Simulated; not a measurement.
# YbH2 (Fm-3m): phonons and vibrational spectra, part 3 of 3

How does YbH2 (Fm-3m) vibrate, and is this structure a minimum?

DFT PBEsol, scalar-relativistic, plane waves, PAW.

So far. Step 3 (Relaxing to small forces for the phonons): The forces vanish by symmetry and the pressure is -0.009 GPa, within the tolerances set. The cell now holds 11.36 Å³/atom. Step 4 (Zone-centre response): Before it was imposed, the acoustic sum rule was missed by 9.4e-6 eV/Å². Small misses are needed for a sound result but don't prove that mesh and cutoff are converged. The lowest optical mode is real, 883 cm⁻¹. The relaxed cell has a = 5.146 Å (conventional setting).

## 5. Phonons on a q mesh (continued)

Interpolated from a 4×4×4 q mesh. Phonon branches along the path, in cm⁻¹:

| point | branch 1 | branch 2 | branch 3 | branch 4 | branch 5 | branch 6 | branch 7 | branch 8 | branch 9 |
| --- | --- | --- | --- | --- | --- | --- | --- | --- | --- |
| Γ | 0 | 0 | 0 | 883 | 883 | 883 | 1080 | 1080 | 1080 |
| halfway | 70 | 70 | 96 | 889 | 889 | 974 | 987 | 1051 | 1051 |
| X | 99 | 99 | 138 | 757 | 908 | 908 | 1009 | 1009 | 1082 |
| halfway | 97 | 101 | 136 | 775 | 907 | 915 | 1006 | 1010 | 1076 |
| U | 92 | 107 | 128 | 814 | 907 | 933 | 998 | 1013 | 1061 |
| jump to K | 92 | 107 | 128 | 814 | 907 | 933 | 998 | 1013 | 1061 |
| halfway | 60 | 76 | 96 | 874 | 926 | 958 | 1002 | 1032 | 1053 |
| Γ | 0 | 0 | 0 | 883 | 883 | 883 | 1080 | 1080 | 1080 |
| halfway | 53 | 53 | 90 | 899 | 899 | 923 | 1031 | 1053 | 1053 |
| L | 72 | 72 | 125 | 935 | 935 | 973 | 979 | 1015 | 1015 |
| halfway | 82 | 99 | 122 | 878 | 911 | 956 | 992 | 1023 | 1033 |
| W | 88 | 121 | 121 | 851 | 853 | 971 | 971 | 1037 | 1041 |
| halfway | 94 | 106 | 134 | 790 | 894 | 929 | 1000 | 1015 | 1069 |
| X | 99 | 99 | 138 | 757 | 908 | 908 | 1009 | 1009 | 1082 |

The phonon branches as a text plot (rows in cm⁻¹):

```
   1060 |*************************************           ********
   1015 |    ** ******************          *********************
    970 |    ***           ******             ***************
    925 |   *   * ***********  *****       ************     *****
    879 |*********           ****************        ****  ****
    834 |                 ***                            ****
    789 |         ***  ***                                   **
    744 |            **                                        **
    699 |
    654 |
    609 |
    564 |
    519 |
    474 |
    428 |
    383 |
    338 |
    293 |
    248 |
    203 |
    158 |           ****                                      ***
    113 |      ******************            ********************
     68 |   ******         **********     ******************
     23 |***                      **********
         Γ           X  U|K            Γ         L        W     X
```

Tetrahedra on a 24×24×24 mesh, mean over bins of 10 cm-1. Interpolated from a 4×4×4 q mesh. Phonon density of states against wavenumber; read off at these points:

| wavenumber (cm⁻¹) | phonon density of states (1/cm⁻¹/cell) |
| --- | --- |
| 25.0 | 0.0015 |
| 50.0 | 0.00866 |
| 75.0 | 0.0429 |
| 85.0 | 0.0566 |
| 100.0 | 0.0381 |
| 125.0 | 0.0383 |
| 150.0 | 0 |
| 175.0 | 0 |
| 200.0 | 0 |
| 225.0 | 0 |
| 250.0 | 0 |
| 275.0 | 0 |
| 300.0 | 0 |
| 325.0 | 0 |
| 350.0 | 0 |
| 375.0 | 0 |
| 400.0 | 0 |
| 425.0 | 0 |
| 450.0 | 0 |
| 475.0 | 0 |
| 500.0 | 0 |
| 525.0 | 0 |
| 550.0 | 0 |
| 575.0 | 0 |
| 600.0 | 0 |
| 625.0 | 0 |
| 650.0 | 0 |
| 675.0 | 0 |
| 700.0 | 0 |
| 725.0 | 0 |
| 750.0 | 1.5e-5 |
| 775.0 | 9.4e-4 |
| 800.0 | 0.00193 |
| 825.0 | 0.00336 |
| 850.0 | 0.00712 |
| 875.0 | 0.0182 |
| 885.0 | 0.0350 |
| 900.0 | 0.0317 |
| 925.0 | 0.0237 |
| 950.0 | 0.0210 |
| 975.0 | 0.00972 |
| 1000.0 | 0.0287 |
| 1015.0 | 0.0459 |
| 1025.0 | 0.0432 |
| 1050.0 | 0.0323 |
| 1075.0 | 0.00724 |

The partial phonon density of states has structure finer than the step of the table below, so its rows give means over 50 cm⁻¹, whole bins alone (the curve runs from -10 to 1124 cm⁻¹). Peaks (cm⁻¹: height): H 895.6: 0.0315, 1024.0: 0.0430; Yb 82.7: 0.0478.

Phonopy on the run's constants, 19x19x19 mesh, Gaussian sigma 8.1 cm-1. Interpolated from a 4×4×4 q mesh. The partial phonon density of states by wavenumber; means over each step; values in 1/cm⁻¹/cell:

| wavenumber (cm⁻¹) | H | Yb |
| --- | --- | --- |
| 50 | 9.4e-5 | 0.0134 |
| 100 | 1.3e-4 | 0.0403 |
| 150 | 3.9e-6 | 0.00570 |
| 200 | 0 | 0 |
| 250 | 0 | 0 |
| 300 | 0 | 0 |
| 350 | 0 | 0 |
| 400 | 0 | 0 |
| 450 | 0 | 0 |
| 500 | 0 | 0 |
| 550 | 0 | 0 |
| 600 | 0 | 0 |
| 650 | 0 | 0 |
| 700 | 0 | 0 |
| 750 | 2.5e-4 | 0 |
| 800 | 0.00204 | 0 |
| 850 | 0.00875 | 2.0e-5 |
| 900 | 0.0281 | 1.1e-4 |
| 950 | 0.0204 | 4.4e-5 |
| 1000 | 0.0299 | 3.5e-5 |
| 1050 | 0.0292 | 2.2e-5 |

Harmonic thermodynamic functions per atom, from the density of states. Interpolated from a 4×4×4 q mesh. Thermodynamic functions, by row:

| T (K) | F_vib (meV/atom) | S (J/mol-atom/K) | C_V (J/mol-atom/K) |
| --- | --- | --- | --- |
| 0 | 125.5 | 0 | 0 |
| 50 | 125.1 | 2.6 | 4.762 |
| 100 | 122.6 | 6.834 | 7.144 |
| 200 | 112.5 | 12.28 | 8.812 |
| 300 | 97.6 | 16.37 | 11.76 |
| 400 | 78.64 | 20.19 | 14.88 |
| 500 | 55.82 | 23.79 | 17.33 |
| 600 | 29.42 | 27.12 | 19.11 |
| 700 | -0.29 | 30.16 | 20.38 |
| 800 | -33.02 | 32.95 | 21.3 |
| 900 | -68.51 | 35.5 | 21.97 |
| 1000 | -106.5 | 37.84 | 22.49 |

Harmonic mean-square displacement, third of the trace. Interpolated from a 4×4×4 q mesh. Mean square displacements, by row:

| T (K) | Yb1 U_eq (Å²) | H2 U_eq (Å²) | H3 U_eq (Å²) |
| --- | --- | --- | --- |
| 0 | 0.00114 | 0.01782 | 0.01782 |
| 100 | 0.00237 | 0.01852 | 0.01852 |
| 300 | 0.00651 | 0.02099 | 0.02099 |
| 600 | 0.01289 | 0.02776 | 0.02776 |

Symmetry leaves 8 wavevectors to solve. The lowest mode among them, the acoustic zeros apart, lies at q = (0, 0, 0.25) and is real, 53.0 cm⁻¹.

## 6. Results

* space group after relaxation (within 0.01 Å): Fm-3m
* volume per atom: 11.4 Å³
* electronic character: no gap on this mesh
* highest optical mode at the zone centre (no LO-TO term): 1080 cm⁻¹
* lowest optical zone-centre mode: 883 cm⁻¹
* lowest mode on the q mesh (acoustic modes at Γ apart): 53.0 cm⁻¹
* highest frequency on the path or at a solved wavevector: 1082 cm⁻¹
* zero-point energy per atom: 126 meV
* heat capacity at 300 K: 11.8 J/(mol atoms K)
* vibrational entropy at 300 K: 16.4 J/(mol atoms K)
* Debye temperature (second moment): 1472 K
* imaginary modes on the 4×4×4 q mesh: none

**Reading.** The structure is a minimum as far as tested: no mode is imaginary at the 8 irreducible wavevectors of the 4×4×4 mesh, and the softest away from the acoustic zeros lies at 53 cm⁻¹. The optical modes at Γ span 883 to 1080 cm⁻¹. The highest mode in this list at Γ, 1079.8 cm⁻¹, is mostly motion of H (100 % of the kinetic energy). On the path and the mesh, the widest gap between branches runs from 138 to 757 cm⁻¹. With no gap, or one that is small against the smearing, the frequencies hang on the k mesh and the smearing, most of all near Kohn anomalies. The phonon runs are without spin polarisation, although Yb often carries a moment. The 4f shell is treated without a U, so valence and screening may be off. Spin-orbit coupling is left out, which can matter for the heavy elements here. These are harmonic frequencies at zero temperature: anharmonic shifts, linewidths and thermal expansion are left out.

Measured cost of this study's runs, whether or not they are used above (PBEsol, YbH2, 3 atoms, cutoff 420 eV), all on 8 threads of Intel Xeon Platinum 8488C (Sapphire Rapids), shared host:

| run | k-mesh | q-mesh | wall time |
| --- | --- | --- | --- |
| SCF | 6×6×6 | – | 0.41 s |
| cell relaxation | 14×14×14 | – | 4 s |
| cell relaxation | 16×16×16 | – | 3.9 s |
| DFPT phonons | 16×16×16 | – | 9.4 s |
| DFPT phonons | 16×16×16 | 4×4×4 | 4 min |

[Logs are printed without paths, hosts, clocks, repeated set-up lines and the standing remarks that a program may print on its own settings, such as how far it seeks lower states.]

[Hosts, paths, dates, database ids (printed as entryN), source tags and the programs' standing remarks are cut or masked in the printed files.]
